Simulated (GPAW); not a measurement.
# BaBiO3 (Pm-3m): the O K absorption edge, part 2 of 3

What does one-electron theory with a core hole give for the O K edge of BaBiO3 (Pm-3m)?

GPAW 26.7.0; X-ray absorption from dipole matrix elements to empty bands, plane-wave PAW LDA.

So far. Step 2 (The field without a hole): The mesh shows no gap, so the system is treated as a metal and the core electron is put at the Fermi level (neutral cell). Step 3 (Spectrum without a core hole, O atom 3): Main maxima below 24 eV (height): 0.2 eV (1.16), 5.5 eV (2.87), 7.6 eV (1.92), 11.0 eV (0.99) and 15.2 eV (0.91). A K edge sees empty p states on the absorber.

**5. Spectrum with XCH, O atom 3**

The holes are 7.7 Å apart. In GPAW the data set carries the hole's charge, so charge=0 means a charged cell and charge=-1 a neutral one. The excited electron is kept in the cell, where it fills the lowest empty states and screens the hole. After the field has converged, empty bands are computed with the density fixed and the dipole matrix elements are summed.

File xas.py:

```python
import numpy as np
from ase import Atoms
from ase.parallel import parprint, paropen
from gpaw import GPAW, PW, FermiDirac, Mixer, MixerDif, setup_paths
from gpaw.test import gen
setup_paths.insert(0, '.')
gen('O', name='fch1s', xcname='LDA', corehole=(1, 0, 1), write_xml=True)
from gpaw.mpi import world
world.barrier()

atoms = Atoms('Bi4Ba4O12',
    cell=[[4.428113, 4.428113, 4.428113],
     [-4.428113, 4.428113, -4.428113],
     [-4.428113, 4.428113, 4.428113]],
    scaled_positions=[[0, 0, 0],
     [0.5, 0.5, 0],
     [0, 0.5, 0.5],
     [0.5, 0, 0.5],
     [0.5, 0, 0],
     [0, 0.5, 0],
     [0.5, 0.5, 0.5],
     [0, 0, 0.5],
     [0, 0.75, 0.25],
     [0.5, 0.25, 0.25],
     [0, 0.25, 0.75],
     [0.5, 0.75, 0.75],
     [0.25, 0, 0.75],
     [0.75, 0.5, 0.75],
     [0.25, 0.5, 0.25],
     [0.75, 0, 0.25],
     [0.25, 0.25, 0],
     [0.75, 0.75, 0],
     [0.25, 0.75, 0.5],
     [0.75, 0.25, 0.5]],
    pbc=True)
atoms.calc = calc = GPAW(legacy_gpaw=True, mode=PW(500), xc='LDA', setups={8: 'fch1s'},
    kpts={'size': (4, 4, 4), 'gamma': True}, occupations=FermiDirac(0.1),
    charge=-1, mixer=Mixer(0.1, 5, 50), maxiter=150,
    convergence={'density': 0.0001}, txt='scf.txt')
energy = atoms.get_potential_energy() + calc.get_reference_energy()
ef = calc.get_fermi_level()
out = dict(energy=energy, fermi=ef, forces=atoms.get_forces().tolist())
parprint(f'all-electron energy {energy:.4f} eV, Fermi level {ef:.4f} eV')
ev = np.array([[calc.get_eigenvalues(k, s) for k in range(len(calc.get_ibz_k_points()))] for s in range(calc.get_number_of_spins())])
out['homo'], out['lumo'], out['counts'] = ev[ev < ef].max(), ev[ev > ef].min(), sorted(set((ev < ef).sum((0, 2)).tolist()))
out['filled'] = (ev[:, 0] < ef).sum(1).tolist()

from ase.units import Ha
from gpaw.xas import dipole_matrix_elements
nb = int(calc.get_number_of_electrons() / 2) + 209
top, nb = nb, nb + 8 + nb // 12
nscf = calc.fixed_density(kpts={'size': (5, 5, 5), 'gamma': True}, nbands=nb,
    convergence={'bands': top, 'eigenstates': 1e-5}, maxiter=60, txt='nscf.txt')
cell = atoms.cell.array
ops = [cell.T @ U.T @ np.linalg.inv(cell.T) for U in nscf.wfs.kd.symmetry.op_scc]
E = np.arange(-6, 34, 0.1)
fwhm = np.interp(E, [4, 25], [0.9, 3.5])
Y, X, zero, highest = 0, 0, 1e9, 1e9
for spin in range(nscf.get_number_of_spins()):
    wfs = nscf.wfs
    A = dipole_matrix_elements(wfs.setups[8])
    eps = np.zeros((wfs.kd.nibzkpts, nb))
    d = np.zeros((3, A.shape[1], wfs.kd.nibzkpts, nb), complex)
    for kpt in wfs.kpt_u:
        if kpt.s == spin and 8 in kpt.P_ani:
            eps[kpt.k] = kpt.eps_n * Ha
            d[:, :, kpt.k] = (kpt.weight * wfs.nspins / 2) ** 0.5 * np.inner(A, kpt.P_ani[8])
    world.sum(eps)
    world.sum(d)
    T = np.einsum('amkn,bmkn->abkn', d, d.conj()).real
    T = sum(np.einsum('ai,ijkn,bj->abkn', R, T, R) for R in ops) / len(ops)
    empty = eps > ef
    zero, highest = min(zero, eps[empty].min()), min(highest, eps[:, top - 1].min())
    lines = [(eps, T, empty)] if spin == 0 else lines + [(eps, T, empty)]
for eps, T, empty in lines:
    f = np.einsum('aakn->akn', T).reshape(3, -1)
    x = eps.ravel() - zero
    w = np.interp(x, E, fwhm) / 2.35482
    g = np.exp(-0.5 * ((E[:, None] - x) / w) ** 2) / (w * (2 * np.pi) ** 0.5)
    Y = Y + (f * empty.ravel()) @ g.T
    X = X + (f * ~empty.ravel()) @ g.T
out.update(E=E.round(2).tolist(), xas=Y.tolist(), xes=X.tolist(), zero=zero, valid=highest - zero, nk=len(eps), nb=nb)
for i in range(0, len(E), 10):
    parprint(f'{E[i]:7.2f}', *(f'{v:10.3e}' for v in Y[:, i]))
import json
with paropen('out.json', 'w') as f:
    json.dump(out, f)
```

On the command line:

```sh
$ OMP_NUM_THREADS=1 mpirun -n 4 gpaw python xas.py
```

Numbers of over 12 decimals in the logs are rounded to 6 here.

What it wrote:

```text
Input parameters:
  charge: -1
  convergence: {density: 0.0001}
  kpts: {gamma: True,
         size: (4, 4, 4)}
  maxiter: 150
  mixer: {backend: pulay,
          beta: 0.1,
          method: separate,
          nmaxold: 5,
          weight: 50}
  mode: {ecut: 500.0,
         name: pw}
  occupations: {fixmagmom: False,
                name: fermi-dirac,
                width: 0.1}
  setups: {8: fch1s}

Initialize ...

[... PAW data sets ...]

Reference energy: -3246368.715004  # eV

Spin-paired calculation

[... convergence settings ...]
Symmetries present (total): 8
  [... symmetry matrices ...]

64 k-points: 4 x 4 x 4 Monkhorst-Pack grid + [1/8,1/8,1/8]
13 k-points in the irreducible part of the Brillouin zone
       k-points in crystal coordinates                weights
   0:     0.00000000    0.00000000    0.00000000          1/64
   1:     0.25000000   -0.25000000    0.25000000          2/64
   2:     0.25000000    0.00000000    0.00000000          4/64
   3:     0.25000000    0.00000000    0.25000000          8/64
   4:     0.25000000    0.25000000   -0.25000000          2/64
   5:     0.25000000    0.25000000    0.25000000          4/64
   6:     0.50000000    0.00000000    0.00000000          2/64
   7:     0.50000000    0.25000000   -0.25000000          8/64
   8:     0.50000000    0.25000000    0.00000000         16/64
   9:     0.50000000    0.25000000    0.25000000          4/64
          ...
  12:     0.50000000    0.50000000    0.50000000          1/64

Wave functions: Plane wave expansion
  Cutoff energy: 500.000 eV
  Number of coefficients (min, max): 8776, 8844
  Pulay-stress correction: 0.000000 eV/Ang^3 (de/decut=0.000000)
  Using FFTW library
  Wavefunction extrapolation:
    Improved wavefunction reuse through dual PAW basis

Occupation numbers: Fermi-Dirac:
  width: 0.1000  # eV

Eigensolver
   Davidson(niter=2)

Densities:
  Coarse grid: 40*40*40 grid
  Fine grid: 80*80*80 grid
  Total Charge: 0.000000

Density mixing:
  Method: separate
  Backend: pulay
  Linear mixing parameter: 0.1
  old densities: 5
  Width of damping distribution: 1.1
  Damping of long wavelength oscillations: 50

[... Hamiltonian set-up ...]
Number of atoms: 20
Number of atomic orbitals: 104
Number of bands in calculation: 104
Number of valence electrons: 173
Bands to converge: occupied

... initialized

Initializing position-dependent things.

Density initialized from atomic densities
Creating initial wave functions:
  104 bands from LCAO basis set

                  O
                      O
             O O     Bi   O

                 Ba
          O          O
           O          O
              Ba         Ba
          Bi   O     Bi
                   O

          O       Bi
              Ba

Atomic positions and initial magnetic moments

Positions:
   0 Bi     0.000000    0.000000    0.000000    ( 0.0000,  0.0000,  0.0000)
   1 Bi     0.000000    4.428113    0.000000    ( 0.0000,  0.0000,  0.0000)
   2 Bi    -4.428113    4.428113    0.000000    ( 0.0000,  0.0000,  0.0000)
   3 Bi     0.000000    4.428113    4.428113    ( 0.0000,  0.0000,  0.0000)
   4 Ba     2.214056    2.214056    2.214056    ( 0.0000,  0.0000,  0.0000)
   5 Ba    -2.214056    2.214056   -2.214056    ( 0.0000,  0.0000,  0.0000)
   6 Ba    -2.214056    6.642169    2.214056    ( 0.0000,  0.0000,  0.0000)
[...]
17 O      0.000000    6.642169    0.000000    ( 0.0000,  0.0000,  0.0000)
  18 O     -4.428113    6.642169    0.000000    ( 0.0000,  0.0000,  0.0000)
  19 O      0.000000    6.642169    4.428113    ( 0.0000,  0.0000,  0.0000)

Unit cell:
           periodic     x           y           z      points  spacing
  1. axis:    yes    4.428113    4.428113    4.428113    40     0.1566
  2. axis:    yes   -4.428113    4.428113   -4.428113    40     0.1566
  3. axis:    yes   -4.428113    4.428113    4.428113    40     0.1566

  Lengths:   7.669717   7.669717   7.669717
  Angles:   70.528779  70.528779 109.471221

Effective grid spacing dv^(1/3) = 0.1757

iter:   1  -172.000693
iter:   2  -162.446476   -0.81  -0.96
iter:   3  -152.837853   -0.83  -1.09
iter:   4  -152.349490   -1.66  -1.39
iter:   5  -152.013100   -2.36  -1.53
iter:   6  -151.964493   -2.45  -1.80
iter:   7  -151.945810c  -3.57  -2.37
iter:   8  -151.896952c  -3.11  -2.38
iter:   9  -151.896295c  -3.55  -2.54
iter:  10  -151.893237c  -4.83  -2.68
iter:  11  -151.891396c  -4.32  -2.82
iter:  12  -151.891353c  -4.84  -3.16
iter:  13  -151.891149c  -5.04  -3.18
iter:  14  -151.891122c  -6.16  -3.52
iter:  15  -151.891065c  -5.94  -3.62
iter:  16  -151.891044c  -6.62  -3.73
iter:  17  -151.891024c  -6.92  -3.82
iter:  18  -151.891023c  -7.54c -3.98
iter:  19  -151.891025c  -7.25  -4.09c
iter:  20  -151.891023c  -8.31c -4.39c

Converged after 20 iterations.

Dipole moment: (0.000000, -0.000000, -0.460606) |e|*Ang

Energy contributions relative to reference atoms: (reference = -3246368.715004)

Kinetic:       +176.341532
Potential:     -164.076411
External:        +0.000000
XC:            -156.821277
Entropy (-ST):   -0.080598
Local:           -7.294568
SIC:             +0.000000
--------------------------
Free energy:   -151.931323
Extrapolated:  -151.891023

Showing only first 2 kpts
 Kpt  Band  Eigenvalues  Occupancy
  0    84      5.59805    2.00000
  0    85      7.89173    0.00264
  0    86      8.57803    0.00000
  0    87      8.63362    0.00000

  1    84      5.61722    2.00000
  1    85      7.26621    0.81577
  1    86      7.47435    0.15828
[...]
Fermi level: 7.22894

No gap
No difference between direct/indirect transitions

Forces in eV/Ang:
  0 Bi    0.00000    0.00000   -2.86387
  1 Bi   -0.00000    0.00000   -0.00000
  2 Bi    0.00000    0.00000    2.86387
  3 Bi   -0.00000   -0.00000   -0.00000
  4 Ba    0.37175    0.37175   -0.00000
  5 Ba    0.37175   -0.37175   -0.00000
  6 Ba   -0.37175   -0.37175   -0.00000
[...]
17 O     0.00000   -0.15465    0.23559
 18 O     0.00000    0.15465   -0.23559
 19 O     0.00000   -0.15465   -0.23559
Scalar-relativistic atomic LDA calculation for O (Oxygen, Z=8)
Core hole in 1s state (1s occupation: 1.0)
300 radial gridpoints.
|------------------------------------------------|
|------------------------------------------------|
[... the atom generator's iteration count ...]

Energy contributions:
-------------------------
Kinetic:      +54.046737
XC:            -5.876031
Potential:   -102.458324
-------------------------
Total:        -54.287618

state      eigenvalue         ekin         rmax
-----------------------------------------------
1s^1.0 :   -21.731873    30.611423        0.127
2s^2.0 :    -1.594915     4.066245        0.801
2p^4.0 :    -1.067100     3.825706        0.682
-----------------------------------------------
(units: Bohr and Hartree)

Generating PAW setup
Kinetic energy of the core from tauc = 30.636371
Cutoffs:
rc(s)=1.300
rc(p)=1.130
rc(d)=1.170
rc(vbar)=1.300
rc(comp)=1.260
rc(nct)=1.300

Kinetic energy of the core states: 30.611423
Charge: 1.0
Core electrons: 1.0
Valence electrons: 6.0
Pseudo-core charge: 0.000198
Shape function alpha=6.299
Pseudo-electron charge 5.280306
state    eigenvalue         norm
--------------------------------
2s(2) :    -1.594915     1.065643
*s    :    -0.594915
2p(4) :    -1.067100     0.787205
*p    :    -0.067100
*d    :     0.000000
--------------------------------

Diagonalizing with gridspacing h=0.050

state   all-electron     PAW
-------------------------------
2s:      -1.594915    -1.596334
2p:      -1.067100    -1.073375
*d:                   -0.060686
*f:                   -0.013559
-------------------------------
all-electron energy -3246520.6060 eV, Fermi level 7.2289 eV
[...]
31.00  4.084e-05  4.084e-05  5.006e-05
  32.00  5.672e-05  5.672e-05  4.084e-05
  33.00  6.864e-05  6.864e-05  3.528e-05
```

Wall time 12 min (4 MPI ranks of Arm Neoverse V2, shared host); peak memory 0.88 GiB; 47 min of CPU time.

The O K spectrum, O atom 3, excited-electron core hole (neutral cell) (energy from the lowest empty level; intensity scaled to a mean of 1 over the first 20 eV):

| E (eV) | intensity |
| --- | --- |
| -2.0 | 0.00 |
| -1.5 | 0.00 |
| -1.0 | 0.00 |
| -0.5 | 0.06 |
| 0.0 | 0.31 |
| 0.5 | 0.40 |
| 1.0 | 0.24 |
| 1.5 | 0.11 |
| 2.0 | 0.09 |
| 2.5 | 0.32 |
| 3.0 | 1.07 |
| 3.5 | 2.37 |
| 4.0 | 2.84 |
| 4.5 | 2.84 |
| 5.0 | 3.07 |
| 5.5 | 2.46 |
| 6.0 | 1.61 |
| 6.5 | 1.20 |
| 7.0 | 1.23 |
| 7.5 | 1.26 |
| 8.0 | 1.03 |
| 8.5 | 0.73 |
| 9.0 | 0.65 |
| 9.5 | 0.77 |
| 10.0 | 0.93 |
| 10.5 | 1.01 |
| 11.0 | 0.93 |
| 11.5 | 0.74 |
| 12.0 | 0.59 |
| 12.5 | 0.54 |
| 13.0 | 0.60 |
| 13.5 | 0.74 |
| 14.0 | 0.90 |
| 14.5 | 1.00 |
| 15.0 | 0.99 |
| 15.5 | 0.89 |
| 16.0 | 0.77 |
| 16.5 | 0.66 |
| 17.0 | 0.60 |
| 17.5 | 0.58 |
| 18.0 | 0.59 |
| 18.5 | 0.62 |
| 19.0 | 0.67 |
| 19.5 | 0.73 |
| 20.0 | 0.78 |
| 20.5 | 0.82 |
| 21.0 | 0.85 |
| 21.5 | 0.88 |
| 22.0 | 0.92 |
| 22.5 | 0.98 |
| 23.0 | 1.06 |
| 23.5 | 1.16 |
| 24.0 | 1.29 |
| 24.5 | 1.43 |
| 25.0 | 1.57 |
| 25.5 | 1.67 |
| 26.0 | 1.72 |
| 26.5 | 1.70 |
| 27.0 | 1.60 |
| 27.5 | 1.45 |
| 28.0 | 1.28 |
| 28.5 | 1.10 |
| 29.0 | 0.95 |
| 29.5 | 0.84 |
| 30.0 | 0.78 |
| 30.5 | 0.77 |
| 31.0 | 0.80 |
| 31.5 | 0.86 |

Main maxima below 24 eV (height): 0.3 eV (0.41), 3.9 eV (2.85), 4.9 eV (3.08), 7.3 eV (1.28), 10.5 eV (1.01) and 14.7 eV (1.01). 

The total-energy difference is 532.59 eV. One term is added: -8.83 eV, since the hole is spin-paired here and a spin-polarised one costs that much less in the free atom (computed apart). The photon energy is then 523.76 eV. The functional leaves an error in such absolute values: in the free atom LDA prices this hole 4.1 eV below PBE (computed apart), and PBE is itself good to a few eV.

**6. Reference energy of the supercell**

The mesh changes for the next run, so it gets a reference energy of its own.

File scf.py:

```python
import numpy as np
from ase import Atoms
from ase.parallel import parprint, paropen
from gpaw import GPAW, PW, FermiDirac, Mixer, MixerDif, setup_paths
from gpaw.test import gen
setup_paths.insert(0, '.')
gen('O', name='nch1s', xcname='LDA', corehole=(1, 0, 0), write_xml=True)
from gpaw.mpi import world
world.barrier()

atoms = Atoms('Bi4Ba4O12',
    cell=[[4.428113, 4.428113, 4.428113],
     [-4.428113, 4.428113, -4.428113],
     [-4.428113, 4.428113, 4.428113]],
    scaled_positions=[[0, 0, 0],
     [0.5, 0.5, 0],
     [0, 0.5, 0.5],
     [0.5, 0, 0.5],
     [0.5, 0, 0],
     [0, 0.5, 0],
     [0.5, 0.5, 0.5],
     [0, 0, 0.5],
     [0, 0.75, 0.25],
     [0.5, 0.25, 0.25],
     [0, 0.25, 0.75],
     [0.5, 0.75, 0.75],
     [0.25, 0, 0.75],
     [0.75, 0.5, 0.75],
     [0.25, 0.5, 0.25],
     [0.75, 0, 0.25],
     [0.25, 0.25, 0],
     [0.75, 0.75, 0],
     [0.25, 0.75, 0.5],
     [0.75, 0.25, 0.5]],
    pbc=True)
atoms.calc = calc = GPAW(legacy_gpaw=True, mode=PW(500), xc='LDA', setups={8: 'nch1s'},
    kpts={'size': (3, 3, 3), 'gamma': True}, occupations=FermiDirac(0.1),
    charge=0, mixer=Mixer(0.1, 5, 50), maxiter=150,
    convergence={'density': 0.0001}, txt='scf.txt')
energy = atoms.get_potential_energy() + calc.get_reference_energy()
ef = calc.get_fermi_level()
out = dict(energy=energy, fermi=ef, forces=atoms.get_forces().tolist())
parprint(f'all-electron energy {energy:.4f} eV, Fermi level {ef:.4f} eV')
ev = np.array([[calc.get_eigenvalues(k, s) for k in range(len(calc.get_ibz_k_points()))] for s in range(calc.get_number_of_spins())])
out['homo'], out['lumo'], out['counts'] = ev[ev < ef].max(), ev[ev > ef].min(), sorted(set((ev < ef).sum((0, 2)).tolist()))
out['filled'] = (ev[:, 0] < ef).sum(1).tolist()
import json
with paropen('out.json', 'w') as f:
    json.dump(out, f)
```

On the command line:

```sh
$ OMP_NUM_THREADS=1 mpirun -n 4 gpaw python scf.py
```

What it wrote:

```text
Input parameters:
  convergence: {density: 0.0001}
  kpts: {gamma: True,
         size: (3, 3, 3)}
  maxiter: 150
  mixer: {backend: pulay,
          beta: 0.1,
          method: separate,
          nmaxold: 5,
          weight: 50}
  mode: {ecut: 500.0,
         name: pw}
  occupations: {fixmagmom: False,
                name: fermi-dirac,
                width: 0.1}
  setups: {8: nch1s}

Initialize ...

[...]
2s(2) :    -0.872866     1.079797
*s    :     0.127134
2p(4) :    -0.337925     0.876472
*p    :     0.662075
*d    :     0.000000
--------------------------------

Diagonalizing with gridspacing h=0.050

state   all-electron     PAW
-------------------------------
2s:      -0.872866    -0.873954
2p:      -0.337925    -0.341740
*d:                    0.050276
*f:                    0.077289
-------------------------------
all-electron energy -3247053.2559 eV, Fermi level 6.8979 eV
[key lines of the parts left out:]
Converged after 16 iterations.
Dipole moment: (0.000000, 0.000000, -0.000000) |e|*Ang
Free energy:   -133.927110
Fermi level: 6.89786
```

Wall time 49 s (4 MPI ranks); peak memory 0.32 GiB.

Reference energy: -3247053.256 eV with the cores included.

(Continued in part 3 of 3.)

[Banner, clock and machine lines of the logs are left out without a mark of their own.]

[Logs are printed without paths, hosts, clocks, repeated set-up lines and the standing remarks that a program may print on its own settings, such as how far it seeks lower states.]

[Hosts, paths, dates, database ids (printed as entryN), source tags and the programs' standing remarks are cut or masked in the printed files.]

[Lists of maxima count a maximum above −3 eV only where it reaches 4 % of the highest in the window and stands out from its surroundings by 2 % of it (1.5 % where it reaches 55 %); shoulders and weaker maxima are passed over, and of the rest the first, up to two pre-edge ones and the few strongest are named.]
